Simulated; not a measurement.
## EuFe2Si2: which magnetic order is lowest: cost of one run

LDA with U = 6 eV on Eu f; plane-wave spin-polarised DFT, collinear, default PAW files, self-consistent single point. The cell holds 10 atoms.

This order needs a doubled cell of 10 atoms.

Input file input.yaml:

```yaml
crystal:
  lattice:
    - [-1.96283885, 1.96283885, 5.13153504]
    - [3.9256777, -3.9256777, 10.26307008]
    - [1.96283885, 1.96283885, -5.13153504]
  atoms:
    - { symbol: Eu, position: [0.0, 0.0, 0.0], spin: 7.0 }
    - { symbol: Eu, position: [0.0, 0.5, 0.0], spin: -7.0 }
    - { symbol: Fe, position: [0.75, 0.125, 0.5], spin: -2.8 }
    - { symbol: Fe, position: [0.75, 0.625, 0.5], spin: 2.8 }
    - { symbol: Fe, position: [0.25, 0.375, 0.5], spin: 2.8 }
    - { symbol: Fe, position: [0.25, 0.875, 0.5], spin: -2.8 }
    - { symbol: Si, position: [0.36414815, 0.182074075, 0.0] }
    - { symbol: Si, position: [0.36414815, 0.682074075, 0.0] }
    - { symbol: Si, position: [0.63585185, 0.317925925, 0.0] }
    - { symbol: Si, position: [0.63585185, 0.817925925, 0.0] }
magnetization:
  spin_polarized: true
kpoints:
  mp_grid: { grid: [14, 7, 14] }
hamiltonian:
  xc: lda
  hubbard:
    sites: [{ species: Eu, l: f, u_eff: 6.0 }]
    projectors: ortho-atomic
scf:
  occupations: { method: fermi_dirac, width: 0.1 }
  lower_state_search: "off"
checkpoint:
  write: ground.run
  compress: false
  write_wavefunctions: false
  write_every: 100000
```

Run with:

```sh
$ dft run input.yaml --threads 4 --pin off --max-ram 8192MiB --backend cpu --events-out ev --progress --plain --runs-dir out
```

The cutoff in use is 420 eV. For reference, a run of the same kind (5 atoms, 244 k-points, 42 bands, 1,573 plane waves and two spins; 21 SCF cycles) took 49 s and 1.5 GiB on the same hardware.

What time and memory should one allow on 4 threads of Arm Neoverse V2, shared host?

A cutoff of 420 eV is a sphere of radius 10.5 Å⁻¹, so a cell of 158 Å³ holds about V·G³/6π² = 3,091 plane waves. Symmetry cuts the 14×7×14 mesh from 1372 to 372 points. The run has 372 k-points, 84 bands, 3,117 plane waves and two spins. Taking the work of a cycle as k-points × spins × bands × plane waves, that is 6 times the reference, or 4.9 min at the reference's 21 cycles. The run needed 26 SCF cycles, which makes it about 6.1 min. One copy of the wavefunctions takes 2.9 GiB at 16 bytes a coefficient, against 0.48 GiB in the reference; grids, projectors and work arrays come on top. Measured: about 4.1 min, with a peak of 6.4 GiB. The run was quicker than this simple count says.

[Logs and program files are shortened in this print: banners, set-up blocks, solver, clock and traceback lines can be left out without a mark of their own.]

[Logs are printed without paths, hosts, clocks, repeated set-up lines and the standing remarks that a program may print on its own settings, such as how far it seeks lower states.]

[Hosts, paths, dates, database ids (printed as entryN), source tags and the programs' standing remarks are cut or masked in the printed files.]

[Where a cell is said to come from a database of computed structures, the database is the Materials Project.]
